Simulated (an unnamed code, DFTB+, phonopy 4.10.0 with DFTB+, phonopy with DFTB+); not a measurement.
# SnS (F-43m): a ladder of cost for phonons, part 4 of 4

Aim: how near do cheap force models come to DFT for the phonons of SnS (F-43m)?

unnamed code; DFT PBEsol, scalar-relativistic, plane waves, PAW (first level; the others are named where they enter).

So far. Step 13 (Side by side: unnamed-code PBEsol and DFTB+ GFN1-xTB (own …): The largest difference on the solved modes is 156.8 cm⁻¹, 79 % of the first level's highest frequency, between 99i and 58 cm⁻¹ as paired by rank.

**16. Force constants by phonopy, DFTB+ IPEA1-xTB (continued)**

Level of this step: IPEA1-xTB tight binding, periodic (phonopy 4.10.0 with DFTB+).

Frequencies (cm⁻¹) at each irreducible wavevector; negative means imaginary. Frequencies by wavevector:

| q (fractions) | star | mode 1 | mode 2 | mode 3 | mode 4 | mode 5 | mode 6 |
| --- | --- | --- | --- | --- | --- | --- | --- |
| 0 0 0 | 1 | 0 | 0 | 0 | 251.7 | 251.7 | 251.7 |
| 0.3333 0 0 | 8 | -35.11 | -35.11 | 87.8 | 254.8 | 254.8 | 306.2 |
| 0.3333 0.3333 0 | 6 | -68.18 | -68.18 | 105.7 | 245.6 | 245.6 | 317.2 |
| -0.3333 0.3333 0 | 12 | -56.73 | -30.94 | 130.9 | 236.8 | 251.1 | 283.9 |

The thermal lines of the log leave the imaginary modes out and are not taken as results.

The highest mode goes from 198 cm⁻¹ in the first level to 317 cm⁻¹ in the same cell, which was relaxed with PBEsol and not with IPEA1-xTB.

**17. The two compared: unnamed-code PBEsol and DFTB+ IPEA1-xTB**

Modes are paired by rank here, not by symmetry.

Worked out from the results:

* root-mean-square difference: 94.32 cm⁻¹
* largest difference: 155.3 cm⁻¹
* root-mean-square difference on the path: 92.7 cm⁻¹
* largest difference on the path: 162.4 cm⁻¹

The 12 of 21 modes that differ most. Frequencies side by side:

| q (reciprocal lattice) | mode | unnamed-code PBEsol (cm⁻¹) | DFTB+ IPEA1-xTB (cm⁻¹) |
| --- | --- | --- | --- |
| 0 0 0 | 4 | 152.3 | 251.7 |
| 0 0 0 | 5 | 152.3 | 251.7 |
| 0 0 0 | 6 | 152.3 | 251.7 |
| 0 0 0.3333 | 4 | 138 | 254.8 |
| 0 0 0.3333 | 5 | 138 | 254.8 |
| 0 0 0.3333 | 6 | 186.2 | 306.2 |
| 0 0.3333 0.3333 | 4 | 90.2 | 245.6 |
| 0 0.3333 0.3333 | 5 | 94.5 | 245.6 |
| 0 0.3333 0.3333 | 6 | 198 | 317.2 |
| 0 0.3333 -0.3333 | 4 | 100.9 | 236.8 |
| 0 0.3333 -0.3333 | 5 | 114.1 | 251.1 |
| 0 0.3333 -0.3333 | 6 | 184.8 | 283.9 |

Lines: unnamed-code PBEsol. Phonon branches along the path, in cm⁻¹:

| point | branch 1 | branch 2 | branch 3 | branch 4 | branch 5 | branch 6 |
| --- | --- | --- | --- | --- | --- | --- |
| Γ | 0 | 0 | 0 | 152 | 152 | 152 |
| halfway | -70 | -70 | 76 | 115 | 115 | 193 |
| X | -137 | -137 | 74 | 74 | 114 | 193 |
| halfway | -131 | -124 | 76 | 76 | 115 | 191 |
| U | -114 | -88 | 81 | 86 | 115 | 187 |
| K | -114 | -88 | 81 | 86 | 115 | 187 |
| halfway | -62 | -33 | 71 | 127 | 143 | 183 |
| Γ | 0 | 0 | 0 | 152 | 152 | 152 |
| halfway | -33 | -33 | 47 | 143 | 143 | 180 |
| L | 9 | 9 | 111 | 133 | 133 | 182 |
| halfway | -71 | -47 | 95 | 108 | 114 | 186 |
| W | -110 | -90 | 81 | 85 | 116 | 185 |
| halfway | -124 | -116 | 76 | 78 | 115 | 190 |
| X | -137 | -137 | 74 | 74 | 114 | 193 |

The same for DFTB+ IPEA1-xTB:

| point | branch 1 | branch 2 | branch 3 | branch 4 | branch 5 | branch 6 |
| --- | --- | --- | --- | --- | --- | --- |
| Γ | 0 | 0 | 0 | 252 | 252 | 252 |
| X | -77 | -77 | 142 | 236 | 236 | 304 |
| U | -66 | -48 | 135 | 235 | 246 | 288 |
| K | -66 | -48 | 135 | 235 | 246 | 288 |
| Γ | 0 | 0 | 0 | 252 | 252 | 252 |
| L | -34 | -34 | 150 | 250 | 250 | 294 |
| W | -62 | -56 | 133 | 240 | 241 | 283 |
| X | -77 | -77 | 142 | 236 | 236 | 304 |

The first set of phonon branches as a text plot (rows in cm⁻¹):

```
    308 |
    289 |
    270 |
    251 |
    232 |
    213 |
    194 |     **************                  ***    ************
    175 |   **              ********      ****   ****
    156 |***                      *********
    137 |   **                ******       *********
    118 |     **    *************                ****************
    100 |       ****      ** **                 *   ****
     81 |      ** ***********  *              **       **********
     62 |    **                 **           *
     43 |   *                     *        **
     24 |  *                       **    **
      5 |**                          ****        **
    -14 | *                        **** **      *  **
    -33 |  **                 *******     ******    **
    -52 |    **             **   **                  **
    -71 |      *          ** ****                     ***
    -90 |       *        *  *                          * ****
   -109 |        **     ****                            ******
   -128 |          ******                                    ****
         Γ           X   K             Γ         L        W     X
```

Differences on the mesh leave out the acoustic modes at Γ and count each listed wavevector once.

The largest difference on the solved modes is 155.3 cm⁻¹, 78 % of the first level's highest frequency, between 90 and 246 cm⁻¹ as paired by rank.

**18. The ladder**

Results are set side by side.

No LO-TO term in any row. Ladder, by row:

| level | volume (Å³/atom) | highest (cm⁻¹) | mean of the real modes (cm⁻¹) | deepest imaginary point, path included (cm⁻¹; 0: none) | zero-point energy (eV/cell) | CPU time (s) |
| --- | --- | --- | --- | --- | --- | --- |
| unnamed-code PBEsol | 33.06 | 198 | 124.4 | -137 | – | 380.7 |
| DFTB+ GFN1-xTB | 33.06 | 272 | 132 | -29.4 | – | – |
| DFTB+ GFN1-xTB (own cell) | 29.9 | 317.1 | 165.1 | -46.5 | – | – |
| DFTB+ IPEA1-xTB | 33.06 | 317.2 | 225.6 | -76.7 | – | – |

The highest mode spans 198.0 to 317.2 cm⁻¹ over the rows.

**19. Results**

- space group after relaxation: F-43m
- volume per atom: 33.1 Å³
- highest optical zone-centre mode (no LO-TO term) (first level): 152.3 cm⁻¹
- lowest mode on the q mesh (acoustic ones at the zone centre apart) (first level): -99.2 cm⁻¹
- highest frequency, unnamed-code PBEsol: 198 cm⁻¹
- highest frequency, DFTB+ GFN1-xTB: 272 cm⁻¹
- highest frequency, DFTB+ GFN1-xTB (own cell): 317.1 cm⁻¹
- highest frequency, DFTB+ IPEA1-xTB: 317.2 cm⁻¹

**Reading.** In the first level's cell, DFTB+ GFN1-xTB misses unnamed-code PBEsol by 36 %, and DFTB+ IPEA1-xTB, the farthest, misses it by 48 % of its highest frequency (root mean square). Each in its own relaxed cell, DFTB+ GFN1-xTB misses unnamed-code PBEsol by 52 % of its highest frequency (root mean square). With unnamed-code PBEsol, SnS is unstable, with a mode at 99i cm⁻¹, and its spectrum reaches 198 cm⁻¹. Imaginary modes count as negative numbers here; near zero a small change of the force constants moves a frequency far, so these shares overstate differences in soft modes and another measure could rank the levels otherwise. Where modes are paired by rank, a crossing of modes can hide larger changes than these shares show. No phonons were obtained from DFTB+ GFN2-xTB. Fitted and semiempirical models are trusted only near the systems that they were fitted to. These are harmonic frequencies at zero temperature: anharmonic shifts and linewidths and thermal expansion are left out. The functional closes or nearly closes the gap here, so the crystal was run with smearing as for a metal, whatever it is in nature. The structure comes from a database and need not be the phase that is stable at ambient conditions.

Measured cost of this study's runs, whether or not they are used above (SnS), all on 2 threads of Intel Xeon Platinum 8488C (Sapphire Rapids), shared host:

| program | run | level | atoms | k-mesh | cutoff | q-mesh | supercell | wall time |
| --- | --- | --- | --- | --- | --- | --- | --- | --- |
| unnamed code | SCF | PBEsol | 2 | 6×6×6 | 420 eV | – | – | 0.75 s |
| unnamed code | cell relaxation | PBEsol | 2 | 8×8×8 | 420 eV | – | – | 7 s |
| unnamed code | cell relaxation | PBEsol | 2 | 10×10×10 | 420 eV | – | – | 3.9 s |
| unnamed code | cell relaxation | PBEsol | 2 | 12×12×12 | 420 eV | – | – | 16 s |
| unnamed code | DFPT phonons | PBEsol | 2 | 12×12×12 | 420 eV | 3×3×3 | – | 3.2 min |

[Host names and launcher messages were left out of these logs when they were recorded.]

[Logs are printed without paths, hosts, clocks, repeated set-up lines and the standing remarks that a program may print on its own settings, such as how far it seeks lower states.]

[Hosts, paths, dates, database ids (printed as entryN), source tags and the programs' standing remarks are cut or masked in the printed files.]
